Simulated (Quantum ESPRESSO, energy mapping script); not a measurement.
# MnO (Manganosite): exchange couplings from total energies, part 2 of 3

Wanted: the magnetic order of MnO (Manganosite), its couplings and an estimate of its ordering temperature, by PBE+U (4 eV), QE, GBRV.

PBE with U = 4 eV on Mn d, ortho-atomic projectors; plane waves, U on orthogonalised atomic orbitals unless named otherwise, collinear spin, no spin–orbit coupling.

So far. Step 3 (Order 1: parallel, cell A of 4 atoms): The run ends ferromagnetic. Step 4 (Order 2: compensated +−, cell A of 4 atoms): The run ends antiferromagnetic, 58.47 meV a magnetic atom below the parallel order of its cell.

### Step 5. Order 3: parallel, cell B of 4 atoms

Level of this step: PBE with U = 4 eV on Mn d, ortho-atomic projectors, GBRV potentials (Quantum ESPRESSO).

The parallel order again, as the reference for this cell.

This run holds the same structure in another cell (c 4.446 → 5.445 Å, α 90.0 → 73.2°, β 90.0 → 73.2°, γ 90.0 → 60.0°).

pw.in

```
&control
  calculation = 'scf'
  prefix = 'pw'
  outdir = './tmp/'
  pseudo_dir = './pseudo/'
  verbosity = 'low'
/
&system
  ibrav = 0
  nat = 4
  ntyp = 2
  ecutwfc = 45
  ecutrho = 360
  nbnd = 38
  occupations = 'smearing'
  smearing = 'fd'
  degauss = 0.00367493
  nspin = 2
  starting_magnetization(1) = 0.3000
/
&electrons
  conv_thr = 1.0e-08
  electron_maxstep = 120
  mixing_beta = 0.3
  mixing_mode = 'plain'
/
ATOMIC_SPECIES
  Mn 54.9380 Mn.upf
  O 15.9990 O.upf
CELL_PARAMETERS angstrom
  0.00000000 -2.22300000 -2.22300000
  -2.22300000 0.00000000 -2.22300000
  2.22300000 2.22300000 -4.44600000
ATOMIC_POSITIONS crystal
  Mn 0.50000000 0.50000000 0.50000000
  Mn 0.00000000 0.00000000 0.00000000
  O 0.75000000 0.75000000 0.75000000
  O 0.25000000 0.25000000 0.25000000
K_POINTS automatic
  11 11 11 0 0 0
HUBBARD {ortho-atomic}
U Mn-3d 4
```

Started as:

```
$ OMP_NUM_THREADS=1 mpirun -n 8 pw.x -nk 8 -in pw.in > pw.out
```

Output:

```text
[banner, memory and clock lines left out]
Program PWSCF v.7.5 starts
[...]
unit-cell volume          =     296.5343 (a.u.)^3
     number of atoms/cell      =            4
[...]
number of electrons       =        42.00
     number of Kohn-Sham states=           38
     kinetic-energy cutoff     =      45.0000  Ry
     charge density cutoff     =     360.0000  Ry
[...]
The total energy is F=E-TS. E is the sum of the following terms:
     one-electron contribution =    -218.86239302 Ry
     hartree contribution      =     131.75518828 Ry
     xc contribution           =     -68.40545888 Ry
     ewald contribution        =    -331.55128498 Ry
     Hubbard energy            =       0.07632055 Ry
     total magnetization       =    10.00 Bohr mag/cell
     absolute magnetization    =    10.00 Bohr mag/cell
     convergence has been achieved in  11 iterations
[key lines of the parts left out:]
!    total energy              =    -486.98764546 Ry
the Fermi energy is    12.9074 ev
```

It took 30 s on 8 MPI ranks of Arm Neoverse V2, shared host; peak memory 0.98 GiB; 4 min of CPU time.

The run ends ferromagnetic. For each magnetic atom its energy differs from the parallel run of the first cell by -0.07 meV, an error that one common reference would have brought in.

### Step 6. Order 4: compensated +−, cell B of 4 atoms

This order reverses 6 of the 12 neighbours at 3.14 Å, 6 of the 6 neighbours at 4.45 Å and 12 of the 24 neighbours at 5.45 Å, counted for an average magnetic atom.

pw.in, as its differences from that of step 5:

```diff
@@ -10,6 +10,6 @@
   nat = 4
-  ntyp = 2
+  ntyp = 3
   ecutwfc = 45
   ecutrho = 360
-  nbnd = 38
+  nbnd = 33
   occupations = 'smearing'
@@ -19,2 +19,3 @@
   starting_magnetization(1) = 0.3000
+  starting_magnetization(2) = -0.3000
 /
@@ -27,3 +28,4 @@
 ATOMIC_SPECIES
-  Mn 54.9380 Mn.upf
+  Mn1 54.9380 Mn.upf
+  Mn2 54.9380 Mn.upf
   O 15.9990 O.upf
@@ -34,4 +36,4 @@
 ATOMIC_POSITIONS crystal
-  Mn 0.50000000 0.50000000 0.50000000
-  Mn 0.00000000 0.00000000 0.00000000
+  Mn1 0.50000000 0.50000000 0.50000000
+  Mn2 0.00000000 0.00000000 0.00000000
   O 0.75000000 0.75000000 0.75000000
@@ -41,2 +43,3 @@
 HUBBARD {ortho-atomic}
-U Mn-3d 4
+U Mn1-3d 4
+U Mn2-3d 4
```

Output:

```text
[banner, memory and clock lines left out]
Program PWSCF v.7.5 starts
[...]
unit-cell volume          =     296.5343 (a.u.)^3
     number of atoms/cell      =            4
[...]
number of electrons       =        42.00
     number of Kohn-Sham states=           33
     kinetic-energy cutoff     =      45.0000  Ry
     charge density cutoff     =     360.0000  Ry
[...]
The total energy is F=E-TS. E is the sum of the following terms:
     one-electron contribution =    -218.85747084 Ry
     hartree contribution      =     131.70017208 Ry
     xc contribution           =     -68.37513894 Ry
     ewald contribution        =    -331.55128498 Ry
     Hubbard energy            =       0.08477396 Ry
     total magnetization       =     0.00 Bohr mag/cell
     absolute magnetization    =     9.47 Bohr mag/cell
     convergence has been achieved in  11 iterations
[key lines of the parts left out:]
!    total energy              =    -486.99894872 Ry
the Fermi energy is    12.6947 ev
```

The job ended after 26 s (8 MPI ranks; peak memory 0.97 GiB).

The run ends antiferromagnetic, 76.95 meV a magnetic atom below the parallel order of its cell.

### Step 7. Run 5 (parallel; cell C, 6 atoms)

A new cell needs its own zero of energy.

pw.in

```
&control
  calculation = 'scf'
  prefix = 'pw'
  outdir = './tmp/'
  pseudo_dir = './pseudo/'
  verbosity = 'low'
/
&system
  ibrav = 0
  nat = 6
  ntyp = 2
  ecutwfc = 45
  ecutrho = 360
  nbnd = 54
  occupations = 'smearing'
  smearing = 'fd'
  degauss = 0.00367493
  nspin = 2
  starting_magnetization(1) = 0.3000
/
&electrons
  conv_thr = 1.5e-08
  electron_maxstep = 120
  mixing_beta = 0.3
  mixing_mode = 'plain'
/
ATOMIC_SPECIES
  Mn 54.9380 Mn.upf
  O 15.9990 O.upf
CELL_PARAMETERS angstrom
  0.00000000 2.22300000 2.22300000
  -2.22300000 0.00000000 -2.22300000
  -4.44600000 -4.44600000 4.44600000
ATOMIC_POSITIONS crystal
  Mn 0.00000000 0.00000000 0.00000000
  Mn 0.33333333 0.66666667 0.66666667
  Mn 0.66666667 0.33333333 0.33333333
  O 0.66666667 0.33333333 0.83333333
  O 0.00000000 0.00000000 0.50000000
  O 0.33333333 0.66666667 0.16666667
K_POINTS automatic
  11 11 4 0 0 0
HUBBARD {ortho-atomic}
U Mn-3d 4
```

Output:

```text
[banner, memory and clock lines left out]
Program PWSCF v.7.5 starts
[...]
unit-cell volume          =     444.8015 (a.u.)^3
     number of atoms/cell      =            6
[...]
number of electrons       =        63.00
     number of Kohn-Sham states=           54
     kinetic-energy cutoff     =      45.0000  Ry
     charge density cutoff     =     360.0000  Ry
[...]
The total energy is F=E-TS. E is the sum of the following terms:
     one-electron contribution =    -328.29259685 Ry
     hartree contribution      =     197.63156660 Ry
     xc contribution           =    -102.60797919 Ry
     ewald contribution        =    -497.32692747 Ry
     Hubbard energy            =       0.11449931 Ry
     total magnetization       =    15.00 Bohr mag/cell
     absolute magnetization    =    15.00 Bohr mag/cell
     convergence has been achieved in  12 iterations
[key lines of the parts left out:]
!    total energy              =    -730.48147129 Ry
the Fermi energy is    12.8905 ev
```

Run time: 30 s. Hardware: 8 MPI ranks; peak memory 1.1 GiB; 4.1 min of CPU time.

The run ends ferromagnetic. For each magnetic atom its energy differs from the parallel run of the first cell by -0.06 meV, an error that one common reference would have brought in.

### Step 8. Uncompensated ++− start in cell C (6 atoms)

This order reverses 4 of the 12 neighbours at 3.14 Å, 4 of the 6 neighbours at 4.45 Å and 12 of the 24 neighbours at 5.45 Å, counted for an average magnetic atom.

pw.in, as its differences from that of step 7:

```diff
@@ -10,6 +10,6 @@
   nat = 6
-  ntyp = 2
+  ntyp = 3
   ecutwfc = 45
   ecutrho = 360
-  nbnd = 54
+  nbnd = 49
   occupations = 'smearing'
@@ -19,2 +19,3 @@
   starting_magnetization(1) = 0.3000
+  starting_magnetization(2) = -0.3000
 /
@@ -27,3 +28,4 @@
 ATOMIC_SPECIES
-  Mn 54.9380 Mn.upf
+  Mn1 54.9380 Mn.upf
+  Mn2 54.9380 Mn.upf
   O 15.9990 O.upf
@@ -34,5 +36,5 @@
 ATOMIC_POSITIONS crystal
-  Mn 0.00000000 0.00000000 0.00000000
-  Mn 0.33333333 0.66666667 0.66666667
-  Mn 0.66666667 0.33333333 0.33333333
+  Mn1 0.00000000 0.00000000 0.00000000
+  Mn1 0.33333333 0.66666667 0.66666667
+  Mn2 0.66666667 0.33333333 0.33333333
   O 0.66666667 0.33333333 0.83333333
@@ -43,2 +45,3 @@
 HUBBARD {ortho-atomic}
-U Mn-3d 4
+U Mn1-3d 4
+U Mn2-3d 4
```

Output:

```text
[banner, memory and clock lines left out]
Program PWSCF v.7.5 starts
[...]
unit-cell volume          =     444.8015 (a.u.)^3
     number of atoms/cell      =            6
[...]
number of electrons       =        63.00
     number of Kohn-Sham states=           49
     kinetic-energy cutoff     =      45.0000  Ry
     charge density cutoff     =     360.0000  Ry
[...]
The total energy is F=E-TS. E is the sum of the following terms:
     one-electron contribution =    -328.28698331 Ry
     hartree contribution      =     197.57293672 Ry
     xc contribution           =    -102.57565849 Ry
     ewald contribution        =    -497.32692747 Ry
     Hubbard energy            =       0.12338871 Ry
     total magnetization       =     5.00 Bohr mag/cell
     absolute magnetization    =    14.46 Bohr mag/cell
     convergence has been achieved in  12 iterations
[key lines of the parts left out:]
!    total energy              =    -730.49324387 Ry
the Fermi energy is    12.8158 ev
```

It took 37 s on 8 MPI ranks; peak memory 1.1 GiB; 4.9 min of CPU time.

The run ends ferrimagnetic, 53.47 meV a magnetic atom below the parallel order of its cell.

### Step 9. Parallel start in cell D (6 atoms)

The parallel order again, as the reference for this cell.

This run holds the same structure in another cell (b 3.144 → 4.446 Å, c 7.701 → 5.445 Å, α 90.0 → 114.1°, β 90.0 → 106.8°, γ 120.0 → 90.0°).

pw.in

```
&control
  calculation = 'scf'
  prefix = 'pw'
  outdir = './tmp/'
  pseudo_dir = './pseudo/'
  verbosity = 'low'
/
&system
  ibrav = 0
  nat = 6
  ntyp = 2
  ecutwfc = 45
  ecutrho = 360
  nbnd = 54
  occupations = 'smearing'
  smearing = 'fd'
  degauss = 0.00367493
  nspin = 2
  starting_magnetization(1) = 0.3000
/
&electrons
  conv_thr = 1.5e-08
  electron_maxstep = 120
  mixing_beta = 0.3
  mixing_mode = 'plain'
/
ATOMIC_SPECIES
  Mn 54.9380 Mn.upf
  O 15.9990 O.upf
CELL_PARAMETERS angstrom
  0.00000000 -2.22300000 -2.22300000
  -4.44600000 0.00000000 0.00000000
  2.22300000 4.44600000 -2.22300000
ATOMIC_POSITIONS crystal
  Mn 0.66666667 0.66666667 0.33333333
  Mn 0.33333333 0.33333333 0.66666667
  Mn 0.00000000 0.00000000 0.00000000
  O 0.66666667 0.16666667 0.33333333
  O 0.33333333 0.83333333 0.66666667
  O 0.00000000 0.50000000 0.00000000
K_POINTS automatic
  10 10 10 0 0 0
HUBBARD {ortho-atomic}
U Mn-3d 4
```

Output:

```text
[banner, memory and clock lines left out]
Program PWSCF v.7.5 starts
[...]
unit-cell volume          =     444.8015 (a.u.)^3
     number of atoms/cell      =            6
[...]
number of electrons       =        63.00
     number of Kohn-Sham states=           54
     kinetic-energy cutoff     =      45.0000  Ry
     charge density cutoff     =     360.0000  Ry
[...]
The total energy is F=E-TS. E is the sum of the following terms:
     one-electron contribution =    -328.29448212 Ry
     hartree contribution      =     197.63386220 Ry
     xc contribution           =    -102.60837063 Ry
     ewald contribution        =    -497.32692747 Ry
     Hubbard energy            =       0.11447337 Ry
     total magnetization       =    15.00 Bohr mag/cell
     absolute magnetization    =    15.00 Bohr mag/cell
     convergence has been achieved in  11 iterations
[key lines of the parts left out:]
!    total energy              =    -730.48146621 Ry
the Fermi energy is    12.9159 ev
```

Elapsed: 86 s, on 8 MPI ranks; peak memory 1.6 GiB.

The run ends ferromagnetic. For each magnetic atom its energy differs from the parallel run of the first cell by -0.07 meV, an error that one common reference would have brought in.

### Step 10. Order 8: uncompensated ++−, cell D of 6 atoms

This order reverses 6.67 of the 12 neighbours at 3.14 Å, 2.67 of the 6 neighbours at 4.45 Å and 8 of the 24 neighbours at 5.45 Å, counted for an average magnetic atom.

pw.in, as its differences from that of step 9:

```diff
@@ -10,6 +10,6 @@
   nat = 6
-  ntyp = 2
+  ntyp = 3
   ecutwfc = 45
   ecutrho = 360
-  nbnd = 54
+  nbnd = 49
   occupations = 'smearing'
@@ -19,2 +19,3 @@
   starting_magnetization(1) = 0.3000
+  starting_magnetization(2) = -0.3000
 /
@@ -27,3 +28,4 @@
 ATOMIC_SPECIES
-  Mn 54.9380 Mn.upf
+  Mn1 54.9380 Mn.upf
+  Mn2 54.9380 Mn.upf
   O 15.9990 O.upf
@@ -34,5 +36,5 @@
 ATOMIC_POSITIONS crystal
-  Mn 0.66666667 0.66666667 0.33333333
-  Mn 0.33333333 0.33333333 0.66666667
-  Mn 0.00000000 0.00000000 0.00000000
+  Mn1 0.66666667 0.66666667 0.33333333
+  Mn1 0.33333333 0.33333333 0.66666667
+  Mn2 0.00000000 0.00000000 0.00000000
   O 0.66666667 0.16666667 0.33333333
@@ -43,2 +45,3 @@
 HUBBARD {ortho-atomic}
-U Mn-3d 4
+U Mn1-3d 4
+U Mn2-3d 4
```

Output:

```text
[banner, memory and clock lines left out]
Program PWSCF v.7.5 starts
[...]
unit-cell volume          =     444.8015 (a.u.)^3
     number of atoms/cell      =            6
[...]
number of electrons       =        63.00
     number of Kohn-Sham states=           49
     kinetic-energy cutoff     =      45.0000  Ry
     charge density cutoff     =     360.0000  Ry
[...]
The total energy is F=E-TS. E is the sum of the following terms:
     one-electron contribution =    -328.20610563 Ry
     hartree contribution      =     197.48110958 Ry
     xc contribution           =    -102.56736156 Ry
     ewald contribution        =    -497.32692747 Ry
     Hubbard energy            =       0.12335769 Ry
     total magnetization       =     5.00 Bohr mag/cell
     absolute magnetization    =    14.42 Bohr mag/cell
     convergence has been achieved in  11 iterations
[key lines of the parts left out:]
!    total energy              =    -730.49592752 Ry
the Fermi energy is    12.9602 ev
```

Elapsed: 77 s, on 8 MPI ranks; peak memory 1.6 GiB.

The run ends ferrimagnetic, 65.63 meV a magnetic atom below the parallel order of its cell.

### Step 11. Run 9 (parallel; cell E, 6 atoms)

The parallel order again, as the reference for this cell.

This run holds the same structure in another cell (b 4.446 → 3.144 Å, c 5.445 → 7.030 Å, α 114.1 → 102.9°, β 106.8 → 102.9°).

pw.in

```
&control
  calculation = 'scf'
  prefix = 'pw'
  outdir = './tmp/'
  pseudo_dir = './pseudo/'
  verbosity = 'low'
/
&system
  ibrav = 0
  nat = 6
  ntyp = 2
  ecutwfc = 45
  ecutrho = 360
  nbnd = 54
  occupations = 'smearing'
  smearing = 'fd'
  degauss = 0.00367493
  nspin = 2
  starting_magnetization(1) = 0.3000
/
&electrons
  conv_thr = 1.5e-08
  electron_maxstep = 120
  mixing_beta = 0.3
  mixing_mode = 'plain'
/
ATOMIC_SPECIES
  Mn 54.9380 Mn.upf
  O 15.9990 O.upf
CELL_PARAMETERS angstrom
  0.00000000 2.22300000 2.22300000
  0.00000000 2.22300000 -2.22300000
  -6.66900000 -2.22300000 0.00000000
ATOMIC_POSITIONS crystal
  Mn 0.00000000 0.00000000 0.00000000
  Mn 0.33333333 0.33333333 0.66666667
  Mn 0.66666667 0.66666667 0.33333333
  O 0.83333333 0.83333333 0.66666667
  O 0.16666667 0.16666667 0.33333333
  O 0.50000000 0.50000000 0.00000000
K_POINTS automatic
  10 10 10 0 0 0
HUBBARD {ortho-atomic}
U Mn-3d 4
```

Output:

```text
[banner, memory and clock lines left out]
Program PWSCF v.7.5 starts
[...]
unit-cell volume          =     444.8015 (a.u.)^3
     number of atoms/cell      =            6
[...]
number of electrons       =        63.00
     number of Kohn-Sham states=           54
     kinetic-energy cutoff     =      45.0000  Ry
     charge density cutoff     =     360.0000  Ry
[...]
The total energy is F=E-TS. E is the sum of the following terms:
     one-electron contribution =    -328.29322395 Ry
     hartree contribution      =     197.63235133 Ry
     xc contribution           =    -102.60812606 Ry
     ewald contribution        =    -497.32692747 Ry
     Hubbard energy            =       0.11448380 Ry
     total magnetization       =    15.00 Bohr mag/cell
     absolute magnetization    =    15.00 Bohr mag/cell
     convergence has been achieved in  12 iterations
[key lines of the parts left out:]
!    total energy              =    -730.48147001 Ry
the Fermi energy is    12.9089 ev
```

Run time: 52 s. Hardware: 8 MPI ranks; peak memory 1.3 GiB.

The run ends ferromagnetic. For each magnetic atom its energy differs from the parallel run of the first cell by -0.07 meV, an error that one common reference would have brought in.

[end of part 2 of 3]

[Logs and program files are shortened in this print: banners, set-up blocks, solver, clock and traceback lines can be left out without a mark of their own.]

[Logs are printed without paths, hosts, clocks, repeated set-up lines and the standing remarks that a program may print on its own settings, such as how far it seeks lower states.]

[Hosts, paths, dates, database ids (printed as entryN), source tags and the programs' standing remarks are cut or masked in the printed files.]

[Where a cell is said to come from a database of computed structures, the database is the Materials Project.]
